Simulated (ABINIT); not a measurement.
# Converging GW for AgCl (Pm-3m) in ABINIT

Aim: raise bands and screening cutoff together for AgCl (Pm-3m) and follow gap and time.

Program: ABINIT 10.8.3. Level of theory: LDA and many-body steps on it, plane waves. Results are calculated unless marked as measured.

### Step 1. Set-up

It takes space group Pm-3m (No. 221, cubic). Conventional cell: a = 3.434 Å, b = 3.434 Å, c = 3.434 Å, α = 90.00°, β = 90.00°, γ = 90.00°. Nearest to Ag lie 8 Cl at 2.97 Å. Cl has 8 Ag at 2.97 Å nearest. Farther neighbours and most contacts between anions are not listed.

Coordinates:

```cif
data_structure
_symmetry_space_group_name_H-M 'P 1'
_symmetry_Int_Tables_number 1
_cell_length_a 3.4340
_cell_length_b 3.4340
_cell_length_c 3.4340
_cell_angle_alpha 90.000
_cell_angle_beta 90.000
_cell_angle_gamma 90.000
_cell_volume 40.49
loop_
_atom_site_label
_atom_site_type_symbol
_atom_site_fract_x
_atom_site_fract_y
_atom_site_fract_z
_atom_site_occupancy
Ag1 Ag 0.00000 0.00000 0.00000 1
Cl2 Cl 0.50000 0.50000 0.50000 1
```

The cell and positions are those that the Materials Project relaxed with its own functionals (PBE, PBE+U or r2SCAN), kept fixed. This is not the form that AgCl usually takes at ambient conditions.

### Step 2. Empty states on the mesh, 4×4×4 mesh, 141 bands

This step: ABINIT 10.8.3; DFT, LDA, plane waves, norm-conserving pseudopotentials.

The sums over transitions need many empty states on a uniform mesh; this step solves for them.

Input file run.abi:

```
acell 3*1.0 Angstrom
rprim 
  3.433973000000 0.000000000000 0.000000000000
  0.000000000000 3.433973000000 0.000000000000
  0.000000000000 0.000000000000 3.433973000000
ntypat 2
znucl 47 17
natom 2
typat 1 2
xred 
  0.000000000000 0.000000000000 0.000000000000
  0.500000000000 0.500000000000 0.500000000000
pp_dirpath "pseudos"
pseudos "Ag.upf, Cl.upf"
ecut 39
ngkpt 4 4 4
nshiftk 1
shiftk 0 0 0
kptopt 1
chksymbreak 0
irdden 1
istwfk *1
nband 141
prtvol 0
optdriver 6
gwr_task "HDIAGO"
paral_kgb 0
occopt 1
indata_prefix "in"
outdata_prefix "out"
tmpdata_prefix "tmp"
```

Started as:

```bash
$ OMP_NUM_THREADS=1 mpirun -n 4 abinit run.abi > log
```

Log:

```text
.Version 10.8.3 of ABINIT. v10.8.2 released Aug 2026.

 Symmetries : space group Pm -3 m (#221); Bravais cP (primitive cubic)
[... echo of the input left out ...]
== DATASET  1 ==================================================================
-   mpi_nproc: 4, omp_nthreads: 1 (-1 if OMP is not activated)

--- !DatasetInfo
iteration_state: {dtset: 1, }
dimensions: {natom: 2, nkpt: 10, mband: 141, nsppol: 1, nspinor: 1, nspden: 1, mpw: 3197, }
cutoff_energies: {ecut:  39.0, pawecutdg:  -1.0, }
[...]
Indirect band gap semiconductor
 Fundamental gap:     0.273 (eV)
   VBM:     4.514 (eV) at k: [ 5.0000E-01,  0.0000E+00,  0.0000E+00]
   CBM:     4.787 (eV) at k: [ 0.0000E+00,  0.0000E+00,  0.0000E+00]
 Direct gap:         1.787 (eV) at k: [ 0.0000E+00,  0.0000E+00,  0.0000E+00]

== END DATASET(S) ==============================================================
================================================================================

 -outvars: echo values of variables after computation  --------
           etotal      0.0000000000E+00
            nband         141
             nkpt          10
          spgroup         221
 [... the other variables as echoed above ...]

 Calculation completed.
```

Elapsed: 66 s, on 4 MPI ranks of Arm Neoverse V2, shared host; peak memory 2.4 GiB.

This step gave:

| Property | Result |
| --- | --- |
| gap | 0.2732 eV |
| k of the valence top | 0.5, 0, 0 |
| k of the conduction bottom | 0, 0, 0 |
| least direct gap | 1.787 eV |
| k points computed | 10 |
| lowest point of the top converged band, above the valence top | 106.5459 eV |

On this mesh the gap is 0.273 eV.

The density comes from a self-consistent run that is not shown.

### Step 3. Screening, 4×4×4 mesh, 28 bands, screening to 76.2 eV

The RPA dielectric matrix is built and inverted for each q.

This step: RPA screening on LDA, plane waves, norm-conserving pseudopotentials.

run.abi: that of step 2 with these lines changed.

```diff
@@ -20,10 +20,11 @@
 chksymbreak 0
-irdden 1
 istwfk *1
-nband 141
-prtvol 0
-optdriver 6
-gwr_task "HDIAGO"
-paral_kgb 0
 occopt 1
+irdwfk 1
+optdriver 3
+nband 28
+ecuteps 2.8
+inclvkb 2
+awtr 1
+symchi 1
 indata_prefix "in"
```

Log:

```text
.Version 10.8.3 of ABINIT. v10.8.2 released Aug 2026.

 Symmetries : space group Pm -3 m (#221); Bravais cP (primitive cubic)
[... echo of the input left out ...]
== DATASET  1 ==================================================================
-   mpi_nproc: 4, omp_nthreads: 1 (-1 if OMP is not activated)

--- !DatasetInfo
iteration_state: {dtset: 1, }
dimensions: {natom: 2, nkpt: 10, mband: 28, nsppol: 1, nspinor: 1, nspden: 1, mpw: 3197, }
cutoff_energies: {ecut:  39.0, pawecutdg:  -1.0, }
electrons: {nelect:   2.60000000E+01, charge:   0.00000000E+00, occopt:   1.00000000E+00, tsmear:   1.00000000E-02, }

 SCREENING: Calculation of the susceptibility and dielectric matrices

 Based on a program developped by R.W. Godby, V. Olevano, G. Onida, and L. Reining.
 Incorporated in ABINIT by V. Olevano, G.-M. Rignanese, and M. Torrent.
.Using double precision arithmetic ; gwpc =  8

[... cell and pseudopotentials left out ...]
--------------------------------------------------------------------------------

 ==== K-mesh for the wavefunctions ====
 Number of points in the irreducible wedge :    10
[... list of points left out ...]
 Together with 48 symmetry operations and time-reversal symmetry
 yields    64 points in the full Brillouin Zone.

 ==== Q-mesh for the screening function ====
 Number of points in the irreducible wedge :    10
[... list of points left out ...]
 Together with 48 symmetry operations and time-reversal symmetry
 yields    64 points in the full Brillouin Zone.

 setmesh: FFT mesh size selected  =    24x   24x   24
          total number of points  =        13824

 vcoul_init : cutoff-mode = AUXILIARY_FUNCTION
 q-points for optical limit:   1
     1)      0.000010    0.000020    0.000030

- screening: taking advantage of time-reversal symmetry
- Maximum band index for partially occupied states nbvw = 13
- Remaining bands to be divided among processors   nbcw = 15
- Number of bands treated by each node ~3

 Number of electrons calculated from density =   26.0000; Expected =   26.0000
 average of density, n =  0.095145
 r_s =    1.3589
 omega_plasma =   29.7542 [eV]

 calculating chi0 at frequencies [eV] :
  1    0.000000E+00    0.000000E+00
  2    0.000000E+00    2.975423E+01

--------------------------------------------------------------------------------
  q-point number  1        q = ( 0.000000, 0.000000, 0.000000) [r.l.u.]
--------------------------------------------------------------------------------
[... chi0 elements left out ...]
 For q-point:  0.000010 0.000020 0.000030
  dielectric constant =   8.2814
  dielectric constant without local fields =   8.6382

  Average fulfillment of the sum rule on Im[epsilon] for q-point    1 :     20.53  [%]
[... wings left out ...]
  q-point number  2        q = ( 0.250000, 0.000000, 0.000000) [r.l.u.]
--------------------------------------------------------------------------------
[... chi0 elements left out ...]
  Average fulfillment of the sum rule on Im[epsilon] for q-point    2 :     37.05  [%]

 [... 8 further q-points ...]
```

Run time: 5.1 s. Hardware: 4 MPI ranks; peak memory 0.48 GiB.

Numbers from this step:

```yaml
eps_infinity_with_local_fields_on_this_mesh_along_the_program_s_q_direction: 8.281
the_same_without_local_fields: 8.638
plasma_frequency: 29.75 eV
plane_waves_in_the_screening_matrix: 57
```

Local fields lower ε∞ by 4 %. On a Γ-centred mesh this coarse the value itself is usually too large, while a short band sum pulls it down.

### Step 4. 28 bands, 76.2 eV

The self-energy is evaluated for the states that the input lists, and the levels follow from it, in one-shot runs by the linearised quasiparticle equation.

This step: G0W0 on LDA, plane waves, norm-conserving pseudopotentials.

run.abi: that of step 3 with these lines changed.

```diff
@@ -23,8 +23,17 @@
 irdwfk 1
-optdriver 3
+optdriver 4
 nband 28
+gwcalctyp 0
+ecutsigx 39
+symsigma 1
+nkptgw 2
+kptgw 
+  0.5000000000 0.0000000000 0.0000000000
+  0.0000000000 0.0000000000 0.0000000000
+bdgw 
+  12 15
+  11 16
 ecuteps 2.8
-inclvkb 2
-awtr 1
-symchi 1
+irdscr 1
+ppmodel 1
 indata_prefix "in"
```

Log:

```text
.Version 10.8.3 of ABINIT. v10.8.2 released Aug 2026.

 Symmetries : space group Pm -3 m (#221); Bravais cP (primitive cubic)
[... echo of the input left out ...]
== DATASET  1 ==================================================================
-   mpi_nproc: 4, omp_nthreads: 1 (-1 if OMP is not activated)

--- !DatasetInfo
iteration_state: {dtset: 1, }
dimensions: {natom: 2, nkpt: 10, mband: 28, nsppol: 1, nspinor: 1, nspden: 1, mpw: 3197, }
cutoff_energies: {ecut:  39.0, pawecutdg:  -1.0, }
electrons: {nelect:   2.60000000E+01, charge:   0.00000000E+00, occopt:   1.00000000E+00, tsmear:   1.00000000E-02, }

 SIGMA: Calculation of the GW corrections

 Based on a program developped by R.W. Godby, V. Olevano, G. Onida, and L. Reining.
 Incorporated in ABINIT by V. Olevano, G.-M. Rignanese, and M. Torrent.
.Using double precision arithmetic ; gwpc =  8

[... cell and pseudopotentials left out ...]
--------------------------------------------------------------------------------

 ==== K-mesh for the wavefunctions ====
 Number of points in the irreducible wedge :    10
[... list of points left out ...]
 Together with 48 symmetry operations and time-reversal symmetry
 yields    64 points in the full Brillouin Zone.

 ==== Q-mesh for screening function ====
 Number of points in the irreducible wedge :    10
[... list of points left out ...]
 Together with 48 symmetry operations and time-reversal symmetry
 yields    64 points in the full Brillouin Zone.

 vcoul_init : cutoff-mode = AUXILIARY_FUNCTION
 q-points for optical limit:   1
     1)      0.000010    0.000020    0.000030
 setmesh: FFT mesh size selected  =    40x   40x   40
          total number of points  =        64000

 Number of electrons calculated from density =   26.0000; Expected =   26.0000
 average of density, n =  0.095145
 r_s =    1.3589
 omega_plasma =   29.7542 [eV]

 === KS Band Gaps ===
  >>>> For spin  1
   Minimum direct gap =   1.7872 [eV], located at k-point      :   0.0000  0.0000  0.0000
   Fundamental gap    =   0.2732 [eV], Top of valence bands at :   0.5000  0.0000  0.0000
                                       Bottom of conduction at :   0.0000  0.0000  0.0000
 SIGMA fundamental parameters:
 PLASMON POLE MODEL  1
 number of plane-waves for SigmaX                 3191
 number of plane-waves for SigmaC and W             57
 number of plane-waves for wavefunctions          3191
 number of bands                                    28
 number of independent spin polarizations            1
 number of spinorial components                      1
 number of k-points in IBZ                          10
 number of q-points in IBZ                          10
 number of symmetry operations                      48
 number of k-points in BZ                           64
 number of q-points in BZ                           64
 number of frequencies for dSigma/dE                 9
 frequency step for dSigma/dE [eV]                0.25
 number of omega for Sigma on real axis              0
 max omega for Sigma on real axis  [eV]           0.00
 zcut for avoiding poles [eV]                     0.10

 EPSILON^-1 parameters (SCR file):
 dimension of the eps^-1 matrix on file             57
 dimension of the eps^-1 matrix used                57
 number of plane-waves for wavefunctions          3191
 number of bands                                    28
 number of q-points in IBZ                          10
 number of frequencies                               2
 number of real frequencies                          1
 number of imag frequencies                          1

 matrix elements of self-energy operator (all in [eV])

 Perturbative Calculation

--- !SelfEnergy_ee
iteration_state: {dtset: 1, }
kpoint     : [   0.500,    0.000,    0.000, ]
spin       : 1
KS_gap     :    4.617
QP_gap     :    6.188
Delta_QP_KS:    1.571
data: !SigmaeeData |
     Band     E0 <VxcDFT>   SigX SigC(E0)      Z dSigC/dE  Sig(E)    E-E0       E
       12   4.514 -18.976 -23.695   4.274   0.780  -0.282 -19.323  -0.346   4.168
       13   4.514 -18.976 -23.695   4.274   0.780  -0.282 -19.323  -0.346   4.168
       14   9.131 -10.713  -5.763  -3.458   0.821  -0.218  -9.488   1.225  10.356
       15   9.796 -14.024  -8.174  -3.745   0.794  -0.259 -12.352   1.672  11.467

--- !SelfEnergy_ee
iteration_state: {dtset: 1, }
kpoint     : [   0.000,    0.000,    0.000, ]
spin       : 1
KS_gap     :    1.787
QP_gap     :    3.377
Delta_QP_KS:    1.590
data: !SigmaeeData |
     Band     E0 <VxcDFT>   SigX SigC(E0)      Z dSigC/dE  Sig(E)    E-E0       E
       11   3.000 -14.227 -18.416   3.799   0.774  -0.292 -14.529  -0.302   2.698
       12   3.000 -14.227 -18.416   3.799   0.774  -0.292 -14.529  -0.302   2.698
       13   3.000 -14.227 -18.416   3.799   0.774  -0.292 -14.529  -0.302   2.698
       14   4.787 -11.879  -7.280  -3.024   0.818  -0.223 -10.591   1.288   6.075
       15  13.687 -12.371  -7.117  -3.529   0.817  -0.223 -10.961   1.410  15.097
       16  13.687 -12.371  -7.117  -3.529   0.817  -0.223 -10.961   1.410  15.097

== END DATASET(S) ==============================================================
================================================================================

 -outvars: echo values of variables after computation  --------
           etotal      0.0000000000E+00
            nband          28
             nkpt          10
          spgroup         221
 [... the other variables as echoed above ...]

 Calculation completed.
```

It took 2.8 s on 4 MPI ranks; peak memory 0.17 GiB; 11 s of CPU time.

This step gave:

```yaml
g0w0_gap_on_the_points_computed: 1.907 eV
starting_gap_on_the_mesh: 0.2732 eV
k_of_the_valence_top: 0.5, 0, 0
k_of_the_conduction_bottom: 0, 0, 0
z_at_the_valence_top: 0.78
z_at_the_conduction_bottom: 0.818
least_direct_g0w0_gap_on_the_computed_points: 3.377 eV
```

The gap on the mesh goes from 0.27 eV to 1.91 eV, a correction of +1.63 eV.

### Step 5. Screening, 4×4×4 mesh, 62 bands, screening to 141.5 eV

This step: RPA screening on LDA, plane waves, norm-conserving pseudopotentials.

run.abi: that of step 4 with these lines changed.

```diff
@@ -23,17 +23,8 @@
 irdwfk 1
-optdriver 4
-nband 28
-gwcalctyp 0
-ecutsigx 39
-symsigma 1
-nkptgw 2
-kptgw 
-  0.5000000000 0.0000000000 0.0000000000
-  0.0000000000 0.0000000000 0.0000000000
-bdgw 
-  12 15
-  11 16
-ecuteps 2.8
-irdscr 1
-ppmodel 1
+optdriver 3
+nband 62
+ecuteps 5.2
+inclvkb 2
+awtr 1
+symchi 1
 indata_prefix "in"
```

Log:

```text
.Version 10.8.3 of ABINIT. v10.8.2 released Aug 2026.

 Symmetries : space group Pm -3 m (#221); Bravais cP (primitive cubic)
[... echo of the input left out ...]
== DATASET  1 ==================================================================
-   mpi_nproc: 4, omp_nthreads: 1 (-1 if OMP is not activated)

--- !DatasetInfo
iteration_state: {dtset: 1, }
dimensions: {natom: 2, nkpt: 10, mband: 62, nsppol: 1, nspinor: 1, nspden: 1, mpw: 3197, }
cutoff_energies: {ecut:  39.0, pawecutdg:  -1.0, }
electrons: {nelect:   2.60000000E+01, charge:   0.00000000E+00, occopt:   1.00000000E+00, tsmear:   1.00000000E-02, }

 SCREENING: Calculation of the susceptibility and dielectric matrices

 Based on a program developped by R.W. Godby, V. Olevano, G. Onida, and L. Reining.
 Incorporated in ABINIT by V. Olevano, G.-M. Rignanese, and M. Torrent.
.Using double precision arithmetic ; gwpc =  8

[... cell and pseudopotentials left out ...]
--------------------------------------------------------------------------------

 ==== K-mesh for the wavefunctions ====
 Number of points in the irreducible wedge :    10
[... list of points left out ...]
 Together with 48 symmetry operations and time-reversal symmetry
 yields    64 points in the full Brillouin Zone.

 ==== Q-mesh for the screening function ====
 Number of points in the irreducible wedge :    10
[... list of points left out ...]
 Together with 48 symmetry operations and time-reversal symmetry
 yields    64 points in the full Brillouin Zone.

 setmesh: FFT mesh size selected  =    25x   25x   25
          total number of points  =        15625

 vcoul_init : cutoff-mode = AUXILIARY_FUNCTION
 q-points for optical limit:   1
     1)      0.000010    0.000020    0.000030

- screening: taking advantage of time-reversal symmetry
- Maximum band index for partially occupied states nbvw = 13
- Remaining bands to be divided among processors   nbcw = 49
- Number of bands treated by each node ~12

 Number of electrons calculated from density =   26.0000; Expected =   26.0000
 average of density, n =  0.095145
 r_s =    1.3589
 omega_plasma =   29.7542 [eV]

 calculating chi0 at frequencies [eV] :
  1    0.000000E+00    0.000000E+00
  2    0.000000E+00    2.975423E+01

--------------------------------------------------------------------------------
  q-point number  1        q = ( 0.000000, 0.000000, 0.000000) [r.l.u.]
--------------------------------------------------------------------------------
[... chi0 elements left out ...]
 For q-point:  0.000010 0.000020 0.000030
  dielectric constant =   8.3489
  dielectric constant without local fields =   8.8009

  Average fulfillment of the sum rule on Im[epsilon] for q-point    1 :     48.36  [%]
[... wings left out ...]
  q-point number  2        q = ( 0.250000, 0.000000, 0.000000) [r.l.u.]
--------------------------------------------------------------------------------
[... chi0 elements left out ...]
  Average fulfillment of the sum rule on Im[epsilon] for q-point    2 :     65.41  [%]

 [... 8 further q-points ...]
```

The job ended after 13 s (4 MPI ranks; peak memory 0.61 GiB).

Numbers from this step:

| Property | Result |
| --- | --- |
| ε∞ with local fields, on this mesh, along the program's q direction | 8.349 |
| the same without local fields | 8.801 |
| plasma frequency | 29.75 eV |
| plane waves in the screening matrix | 171 |

(Continued in part 2 of 2.)

[Paths, hosts, dates, memory and timing lines, banners, echoed tables and standing remarks are left out of the program output.]

[Logs are printed without paths, hosts, clocks, repeated set-up lines and the standing remarks that a program may print on its own settings, such as how far it seeks lower states.]

[Runs of the session that timed out or met a known fault of the program may be left out.]

[Hosts, paths, dates, database ids (printed as entryN), source tags and the programs' standing remarks are cut or masked in the printed files.]

[G0W0 gaps are taken among the corrected bands and points alone; a level outside them can change the order at an edge.]

[Where the unnamed code stands beside ABINIT at settings called matched, ABINIT's density can come from a denser mesh and the files from another edition; pairs whose starting gaps differed by over 0.03 eV were left out, so agreement reads better than it is.]
